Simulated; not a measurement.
## How many bands does the GW gap of LuAlO3 (Pnma) need?

How do accuracy and time trade against each other in G0W0 on LuAlO3 (Pnma)?

Method: G0W0 on LDA, plane waves, PAW.

In doubt: one-shot GW on d or f shells is unsure, so the values of those runs are not to be relied on.

**1. Set-up**

It takes space group Pnma (No. 62, orthorhombic). Conventional cell: a = 5.362 Å, b = 7.360 Å, c = 5.120 Å, α = 90.00°, β = 90.00°, γ = 90.00°. Lu has 8 O at 2.19 to 2.59 Å nearest. Al has 6 O at 1.92 to 1.94 Å nearest. O has 2 Al at 1.92 Å and 2 Lu at 2.19 to 2.25 Å nearest. O has 2 Al at 1.92 to 1.94 Å and 3 Lu at 2.23 to 2.59 Å nearest. Farther neighbours and most contacts between anions are not listed.

The cell and positions are those that the Materials Project relaxed with its own functionals (PBE, PBE+U or r2SCAN), kept fixed. Spin-orbit coupling is left out unless a step names it. The default PAW set here is soft_2. Its files were made with PBE.

**2. 152 empty bands, screening to 48 eV**

Now the one-shot GW correction: screening in the RPA, then the self-energy of the levels asked for.

input.yaml reads:

```yaml
crystal:
  lattice:
    - [5.361787, 0.0, 0.0]
    - [0.0, 7.36044, 0.0]
    - [0.0, 0.0, 5.119996]
  atoms:
    - { symbol: Lu, position: [0.936424, 0.75, 0.017124] }
    - { symbol: Lu, position: [0.436424, 0.75, 0.482876] }
    - { symbol: Lu, position: [0.563576, 0.25, 0.517124] }
    - { symbol: Lu, position: [0.063576, 0.25, 0.982876] }
    - { symbol: Al, position: [0.5, 0.0, 0.0] }
    - { symbol: Al, position: [0.5, 0.5, 0.0] }
    - { symbol: Al, position: [0.0, 0.0, 0.5] }
    - { symbol: Al, position: [0.0, 0.5, 0.5] }
    - { symbol: O, position: [0.46717, 0.25, 0.102102] }
    - { symbol: O, position: [0.200364, 0.552919, 0.198775] }
    - { symbol: O, position: [0.200364, 0.947081, 0.198775] }
    - { symbol: O, position: [0.700364, 0.947081, 0.301225] }
    - { symbol: O, position: [0.700364, 0.552919, 0.301225] }
    - { symbol: O, position: [0.96717, 0.25, 0.397898] }
    - { symbol: O, position: [0.03283, 0.75, 0.602102] }
    - { symbol: O, position: [0.299636, 0.052919, 0.698775] }
    - { symbol: O, position: [0.299636, 0.447081, 0.698775] }
    - { symbol: O, position: [0.799636, 0.052919, 0.801225] }
    - { symbol: O, position: [0.799636, 0.447081, 0.801225] }
    - { symbol: O, position: [0.53283, 0.75, 0.897898] }
kpoints:
  mp_grid: { grid: [4, 2, 4] }
hamiltonian:
  xc: lda
scf:
  occupations: { method: fixed }
gw:
  n_empty_bands: 152
  ecut_chi: 48
  qp_bands: [v4, c4]
  qp_kpoints: band_edges
  screening: { model: contour_deformation }
```

Command:

```console
$ dft run input.yaml --threads 24 --pin off --max-ram 82944MiB --backend cuda --events-out ev --progress --plain --runs-dir out --devices 1 --max-vram 78GiB
```

Numbers of over 12 decimals in the logs are rounded to 6 here.

The program printed:

```text
GPUs: using 1 of 1 available (devices: 1).
Engine: dft, aarch64-unknown-linux-gnu
Pseudopotentials: kind: paw
Pseudopotential: Lu, paw, valence charge 25, recommended cutoff 420 eV (normal), Lu.paw
Pseudopotential: Al, paw, valence charge 3, recommended cutoff 420 eV (normal), Al.paw
Pseudopotential: O, paw, valence charge 6, recommended cutoff 420 eV (normal), O.paw
Functional definition: SPW92
  exchange = slater_x
  correlation = pw_c
[...]
Crystal: 20 atoms, lattice volume = 202.061 Å³
Basis set: ecut = 420 eV, 3969 PW (Γ)
Bands: 112, of which v1, the nominal top of the filled ones, is band 92 counted from 1 (91 counted from 0)
Symmetry: 8 space group operations
Space group: Pnma (ITA 62), of the structure as read, at distance tolerance 5.9e-5 Å
k-points: 18 of 32
Non-local potential: Lu, projectors of the file, l = 0: 3, l = 1: 2, l = 2: 2, l = 3: 3
Non-local potential: Al, projectors of the file, l = 0: 2, l = 1: 2, l = 2: 1
Non-local potential: O, projectors of the file, l = 0: 2, l = 1: 2, l = 2: 1
PAW form: soft (Blöchl's): semilocal exchange-correlation on the pseudo side does not see the compensation charge
PAW frozen core: Lu, regenerated for the run's functional, and the local potential with it (the file was generated under x = pbe(κ = 0.804, μ = 0.219515), c = pbe(β = 0.066725))
PAW frozen core: Al, regenerated for the run's functional, and the local potential with it (the file was generated under x = pbe(κ = 0.804, μ = 0.219515), c = pbe(β = 0.066725))
PAW frozen core: O, regenerated for the run's functional, and the local potential with it (the file was generated under x = pbe(κ = 0.804, μ = 0.219515), c = pbe(β = 0.066725))
PAW one-centre angular grid: Lu, 590 points (default); XC on 64 Gauss nodes
PAW one-centre angular grid: Al, 110 points (default); XC on 64 Gauss nodes
PAW one-centre angular grid: O, 110 points (default); XC on 64 Gauss nodes
Initial density: superposition of atomic densities (neutral atoms: chi_scale 0, normalization atom), corrected by the library's trained network
Initial wavefunctions: pseudopotential atomic-orbital guess
[...]
Functional: x = slater, c = lda
SCF iter   1: F=—  HF=-66725.577460 eV  |F-HF|=—  |Δ(HF+E_count)|=         —  Δρ=1.93e-2  dr2=6.89e-1  ethr=1.77e-3  ⟨swp⟩=6.0  Hψ=8147  notcnv=0  defer=294
preconditioner: auto → Resta (q_TF=auto, 2.686 Å⁻¹)  ε∞=6.4  [insulator: Δε(μ)=5.439 eV  Ē_g=14.877 eV  n_scr=62 (ndim 8)  ℏωp=34.7 eV  f_vac=0.000  ε∞_Penn≈6.4]
SCF iter   2: F=—  HF=-66725.388047 eV  |F-HF|=—  |Δ(HF+E_count)|=   1.89e-1  Δρ=4.77e-3  dr2=2.19e-2  ethr=3.75e-4  ⟨swp⟩=3.5  Hψ=3936  notcnv=0  defer=315
SCF iter   3: F=—  HF=-66725.381948 eV  |F-HF|=—  |Δ(HF+E_count)|=   6.10e-3  Δρ=2.48e-3  dr2=7.77e-3  ethr=1.19e-5  ⟨swp⟩=2.9  Hψ=3171  notcnv=0  defer=318
SCF iter   4: F=—  HF=-66725.381348 eV  |F-HF|=—  |Δ(HF+E_count)|=   6.01e-4  Δρ=1.02e-3  dr2=1.42e-3  ethr=4.22e-6  ⟨swp⟩=4.4  Hψ=4694  notcnv=0  defer=318
SCF iter   5: F=—  HF=-66725.379429 eV  |F-HF|=—  |Δ(HF+E_count)|=   1.92e-3  Δρ=2.75e-4  dr2=9.62e-5  ethr=7.74e-7  ⟨swp⟩=3.0  Hψ=4514  notcnv=0  defer=318
SCF iter   6: F=—  HF=-66725.379423 eV  |F-HF|=—  |Δ(HF+E_count)|=   5.60e-6  Δρ=8.63e-5  dr2=1.54e-5  ethr=5.23e-8  ⟨swp⟩=3.1  Hψ=4223  notcnv=0  defer=308
SCF iter   7: F=—  HF=-66725.379414 eV  |F-HF|=—  |Δ(HF+E_count)|=   9.14e-6  Δρ=3.44e-5  dr2=1.98e-6  ethr=8.39e-9  ⟨swp⟩=3.1  Hψ=4703  notcnv=0  defer=310
SCF iter   8: F=—  HF=-66725.379414 eV  |F-HF|=—  |Δ(HF+E_count)|=   5.26e-7  Δρ=1.54e-5  dr2=4.54e-7  ethr=1.08e-9  ⟨swp⟩=3.2  Hψ=4557  notcnv=0  defer=310
SCF iter   9: F=-66725.379414 eV  HF=-66725.379414 eV  |F-HF|=2.96e-8  |Δ(HF+E_count)|=   1.42e-7  Δρ=4.49e-6  dr2=4.91e-8  ethr=5.43e-11  ⟨swp⟩=13.7  Hψ=14619  notcnv=0
SCF 1 converged in 9 iterations: F = -66725.379414 eV  dr2 = 4.91e-8
  greatest PAW one-centre occupation: 0.998 electrons in one spin orbital (limit 2), on the Lu atom at site 3 (counted from 0), in its partial waves of l = 0
[...]
NSCF: frozen V_eff on 18 k-points
[...]
SCF converged after 9 iterations
[...]
10    96     18.2433   -10.5549    -4.1622   -16.7218  0.8365    20.2807    20.2479  root
    11    89     11.1958   -31.1660     5.2380   -25.0513  0.7921    10.3116    10.3191  root
    11    90     11.1958   -31.1660     5.2380   -25.0513  0.7921    10.3116    10.3191  root
    11    91     11.2483   -32.3195     5.2423   -26.0954  0.7926    10.2572    10.2665  root
    11    92     11.2483   -32.3195     5.2423   -26.0954  0.7926    10.2572    10.2665  root
    11    93     17.9168    -9.7241    -4.2031   -15.8871  0.8379    19.9078    19.8766  root
    11    94     17.9168    -9.7241    -4.2031   -15.8871  0.8379    19.9078    19.8766  root
    11    95     18.1037   -10.4856    -4.1483   -16.6359  0.8372    20.1380    20.1056  root
    11    96     18.1037   -10.4856    -4.1483   -16.6359  0.8372    20.1380    20.1056  root
    12    89     11.1466   -31.5813     5.2455   -25.4281  0.7925    10.2310    10.2389  root
    12    90     11.1466   -31.5813     5.2455   -25.4281  0.7925    10.2310    10.2389  root
    12    91     11.2355   -30.1049     5.1197   -24.2341  0.7933    10.4792    10.4845  root
    12    92     11.2355   -30.1049     5.1197   -24.2341  0.7933    10.4792    10.4845  root
    12    93     18.1070   -10.2669    -4.2010   -16.4749  0.8365    20.1472    20.1139  root
    12    94     18.1070   -10.2669    -4.2010   -16.4749  0.8365    20.1472    20.1139  root
    12    95     18.5612   -10.4215    -4.2689   -16.7342  0.8350    20.6410    20.6051  root
    12    96     18.5612   -10.4215    -4.2689   -16.7342  0.8350    20.6410    20.6051  root
    13    89     11.1192   -31.8202     5.2612   -25.6273  0.7922    10.1790    10.1875  root
    13    90     11.1192   -31.8202     5.2612   -25.6273  0.7922    10.1790    10.1875  root
    13    91     11.2266   -30.6581     5.1615   -24.6685  0.7929    10.3920    10.3985  root
    13    92     11.2266   -30.6581     5.1615   -24.6685  0.7929    10.3920    10.3985  root
    13    93     18.0707   -10.1350    -4.1810   -16.3015  0.8368    20.0883    20.0561  root
    13    94     18.0707   -10.1350    -4.1810   -16.3015  0.8368    20.0883    20.0561  root
    13    95     18.4145   -10.2520    -4.2497   -16.5220  0.8344    20.4700    20.4348  root
[...]
17    89     11.2144   -31.8808     5.2858   -25.6351  0.7917    10.2454    10.2544  root
    17    90     11.2144   -31.8808     5.2858   -25.6351  0.7917    10.2454    10.2544  root
    17    91     11.2144   -31.8808     5.2858   -25.6351  0.7917    10.2454    10.2544  root
    17    92     11.2144   -31.8808     5.2858   -25.6351  0.7917    10.2454    10.2544  root
    17    93     18.3250   -10.0251    -4.2361   -16.2607  0.8345    20.3588    20.3244  root
    17    94     18.3250   -10.0251    -4.2361   -16.2607  0.8345    20.3588    20.3244  root
    17    95     18.3250   -10.0251    -4.2361   -16.2607  0.8345    20.3588    20.3244  root
    17    96     18.3250   -10.0251    -4.2361   -16.2607  0.8345    20.3588    20.3244  root
```

Run time: 9.8 s. Hardware: 1 × NVIDIA GB200 (shared by 2 runs) with 24 threads of Arm Neoverse V2, shared host; peak memory 1.5 GiB; 27 s of CPU time.

Numbers from this step:

```yaml
bands_summed: 244
rpa_eps_infinity_on_this_mesh_eigenvalues: 4.005, 4.102, 4.166
plane_waves_in_the_screening_matrix: 147
q_points_in_the_mesh: 32
g0w0_gap_on_the_mesh: 7.637 eV
k_of_the_valence_top: 0, 0, 0
k_of_the_conduction_bottom: 0, 0, 0
starting_gap_on_the_mesh: 5.618 eV
z_at_the_valence_top: 0.7955
z_at_the_conduction_bottom: 0.8441
least_direct_g0w0_gap_on_the_computed_points: 7.637 eV
```

The gap on the mesh goes from 5.62 eV to 7.64 eV, a correction of +2.02 eV. Between the two edge states, bare exchange in place of the xc potential would open the gap by 10.92 eV, and correlation takes back 8.90 eV.

**3. 431 empty bands, screening to 96 eV**

Another rung: the empty bands reach about as high as the screening cutoff, so the two stay in balance.

input.yaml, as its differences from that of step 2:

```diff
@@ -33,4 +33,4 @@
 gw:
-  n_empty_bands: 152
-  ecut_chi: 48
+  n_empty_bands: 431
+  ecut_chi: 96
   qp_bands: [v4, c4]
```

The program printed:

```text
GPUs: using 1 of 1 available (devices: 1).
[...]
Crystal: 20 atoms, lattice volume = 202.061 Å³
Basis set: ecut = 420 eV, 3969 PW (Γ)
Bands: 112, of which v1, the nominal top of the filled ones, is band 92 counted from 1 (91 counted from 0)
Symmetry: 8 space group operations
[...]
k-points: 18 of 32
[...]
SCF iter   1: F=—  HF=-66725.577460 eV  |F-HF|=—  |Δ(HF+E_count)|=         —  Δρ=1.93e-2  dr2=6.89e-1  ethr=1.77e-3  ⟨swp⟩=6.0  Hψ=8147  notcnv=0  defer=294
[...]
SCF iter   9: F=-66725.379414 eV  HF=-66725.379414 eV  |F-HF|=2.96e-8  |Δ(HF+E_count)|=   1.42e-7  Δρ=4.49e-6  dr2=4.91e-8  ethr=5.43e-11  ⟨swp⟩=13.7  Hψ=14619  notcnv=0
SCF 1 converged in 9 iterations: F = -66725.379414 eV  dr2 = 4.91e-8
[...]
NSCF: frozen V_eff on 18 k-points
[...]
SCF converged after 9 iterations
[...]
10    96     18.2433   -10.5549    -4.5409   -16.7218  0.8312    19.8899    19.8693  root
    11    89     11.1958   -31.1660     5.1782   -25.0513  0.7842    10.2511    10.2593  root
    11    90     11.1958   -31.1660     5.1782   -25.0513  0.7842    10.2511    10.2593  root
    11    91     11.2483   -32.3195     5.2312   -26.0954  0.7847    10.2462    10.2554  root
    11    92     11.2483   -32.3195     5.2312   -26.0954  0.7847    10.2462    10.2554  root
    11    93     17.9168    -9.7241    -4.5836   -15.8871  0.8333    19.5156    19.4961  root
    11    94     17.9168    -9.7241    -4.5836   -15.8871  0.8333    19.5156    19.4961  root
    11    95     18.1037   -10.4856    -4.5303   -16.6359  0.8320    19.7440    19.7237  root
[...]
17    93     18.3250   -10.0251    -4.6232   -16.2607  0.8295    19.9588    19.9374  root
    17    94     18.3250   -10.0251    -4.6232   -16.2607  0.8295    19.9588    19.9374  root
    17    95     18.3250   -10.0251    -4.6232   -16.2607  0.8295    19.9588    19.9374  root
    17    96     18.3250   -10.0251    -4.6232   -16.2607  0.8295    19.9588    19.9374  root
```

The job ended after 19 s (1 × NVIDIA GB200 (shared by 2 runs) with 24 threads; peak memory 2.4 GiB; 54 s of CPU time).

This step gave:

* bands summed: 523
* RPA ε∞ on this mesh (eigenvalues): 3.954, 4.052, 4.122
* plane waves in the screening matrix: 415
* q-points in the mesh: 32
* G0W0 gap on the mesh: 7.637 eV
* k of the valence top: 0, 0, 0
* k of the conduction bottom: 0, 0, 0
* starting gap on the mesh: 5.618 eV
* Z at the valence top: 0.7870
* Z at the conduction bottom: 0.8381
* least direct G0W0 gap on the computed points: 7.637 eV

Against the run with 4×2×4 mesh, 152 empty bands, screening to 48 eV, the gap moves by +0.0001 eV.

**4. 928 empty bands, screening to 160 eV**

input.yaml, as its differences from that of step 3:

```diff
@@ -33,4 +33,4 @@
 gw:
-  n_empty_bands: 431
-  ecut_chi: 96
+  n_empty_bands: 928
+  ecut_chi: 160.0
   qp_bands: [v4, c4]
```

The program printed:

```text
GPUs: using 1 of 1 available (devices: 1).
[...]
Crystal: 20 atoms, lattice volume = 202.061 Å³
Basis set: ecut = 420 eV, 3969 PW (Γ)
Bands: 112, of which v1, the nominal top of the filled ones, is band 92 counted from 1 (91 counted from 0)
Symmetry: 8 space group operations
[...]
k-points: 18 of 32
[...]
11    94     17.9168    -9.7241    -4.7655   -15.8871  0.8324    19.3291    19.3142  root
    11    95     18.1037   -10.4856    -4.7234   -16.6359  0.8307    19.5460    19.5306  root
[...]
17    93     18.3250   -10.0251    -4.8145   -16.2607  0.8285    19.7623    19.7461  root
    17    94     18.3250   -10.0251    -4.8145   -16.2607  0.8285    19.7623    19.7461  root
    17    95     18.3250   -10.0251    -4.8145   -16.2607  0.8285    19.7623    19.7461  root
    17    96     18.3250   -10.0251    -4.8145   -16.2607  0.8285    19.7623    19.7461  root
[key lines of the parts left out:]
SCF converged after 9 iterations
```

It took 47 s on 1 × NVIDIA GB200 (shared by 2 runs) with 24 threads; peak memory 4.8 GiB; 2.3 min of CPU time.

Numbers from this step:

| Quantity | Value |
| --- | --- |
| bands summed | 1020 |
| RPA ε∞ on this mesh (eigenvalues) | 3.912, 4.010, 4.075 |
| plane waves in the screening matrix | 939 |
| G0W0 gap on the mesh | 7.792 eV |
| k of the valence top | 0, 0, 0 |
| k of the conduction bottom | 0, 0, 0 |
| starting gap on the mesh | 5.618 eV |
| least direct G0W0 gap on the computed points | 7.792 eV |

Against the run with 4×2×4 mesh, 431 empty bands, screening to 96 eV, the gap moves by +0.16 eV.

**5. Changing the k mesh: 2×2×2 mesh, 431 empty bands, screening to 96 eV**

A second mesh at equal bands and cutoff isolates the sampling error. Bands and cutoff differ from the step before, so it is read against an earlier run that matches them.

input.yaml, as its differences from that of step 4:

```diff
@@ -27,3 +27,3 @@
 kpoints:
-  mp_grid: { grid: [4, 2, 4] }
+  mp_grid: { grid: [2, 2, 2] }
 hamiltonian:
@@ -33,4 +33,4 @@
 gw:
-  n_empty_bands: 928
-  ecut_chi: 160.0
+  n_empty_bands: 431
+  ecut_chi: 96
   qp_bands: [v4, c4]
```

The program printed:

```text
GPUs: using 1 of 1 available (devices: 1).
[...]
Crystal: 20 atoms, lattice volume = 202.061 Å³
Basis set: ecut = 420 eV, 3969 PW (Γ)
Bands: 112, of which v1, the nominal top of the filled ones, is band 92 counted from 1 (91 counted from 0)
Symmetry: 8 space group operations
[...]
k-points: 8
[...]
1    94     17.7051    -9.5174    -4.6406   -15.7288  0.8328    19.2955    19.2758  root
     1    95     18.3646   -10.1125    -4.6903   -16.4122  0.8310    19.9952    19.9741  root
[...]
7    93     18.3251    -9.9904    -4.6676   -16.2611  0.8282    19.9498    19.9282  root
     7    94     18.3251    -9.9904    -4.6676   -16.2611  0.8282    19.9498    19.9282  root
     7    95     18.3251    -9.9904    -4.6676   -16.2611  0.8282    19.9498    19.9282  root
     7    96     18.3251    -9.9904    -4.6676   -16.2611  0.8282    19.9498    19.9282  root
[key lines of the parts left out:]
SCF converged after 9 iterations
```

The job ended after 4.5 s (1 × NVIDIA GB200 (shared by 2 runs) with 24 threads; peak memory 1.6 GiB).

Numbers from this step:

```yaml
bands_summed: 523
rpa_eps_infinity_on_this_mesh_eigenvalues: 3.965, 4.158, 4.168
plane_waves_in_the_screening_matrix: 415
g0w0_gap_on_the_mesh: 7.631 eV
k_of_the_valence_top: 0, 0, 0
k_of_the_conduction_bottom: 0, 0, 0
starting_gap_on_the_mesh: 5.617 eV
least_direct_g0w0_gap_on_the_computed_points: 7.631 eV
```

Against the run with 4×2×4 mesh, 431 empty bands, screening to 96 eV, the gap moves by −0.006 eV.

[end of part 1 of 2]

[Paths, hosts, dates, memory and timing lines, banners, echoed tables and standing remarks are left out of the program output.]

[Logs are printed without paths, hosts, clocks, repeated set-up lines and the standing remarks that a program may print on its own settings, such as how far it seeks lower states.]

[Runs of the session that timed out or met a known fault of the program may be left out.]

[Cells called generated may have been cut or substituted from an entry of the Crystallography Open Database or the Materials Project.]

[Hosts, paths, dates, database ids (printed as entryN), source tags and the programs' standing remarks are cut or masked in the printed files.]
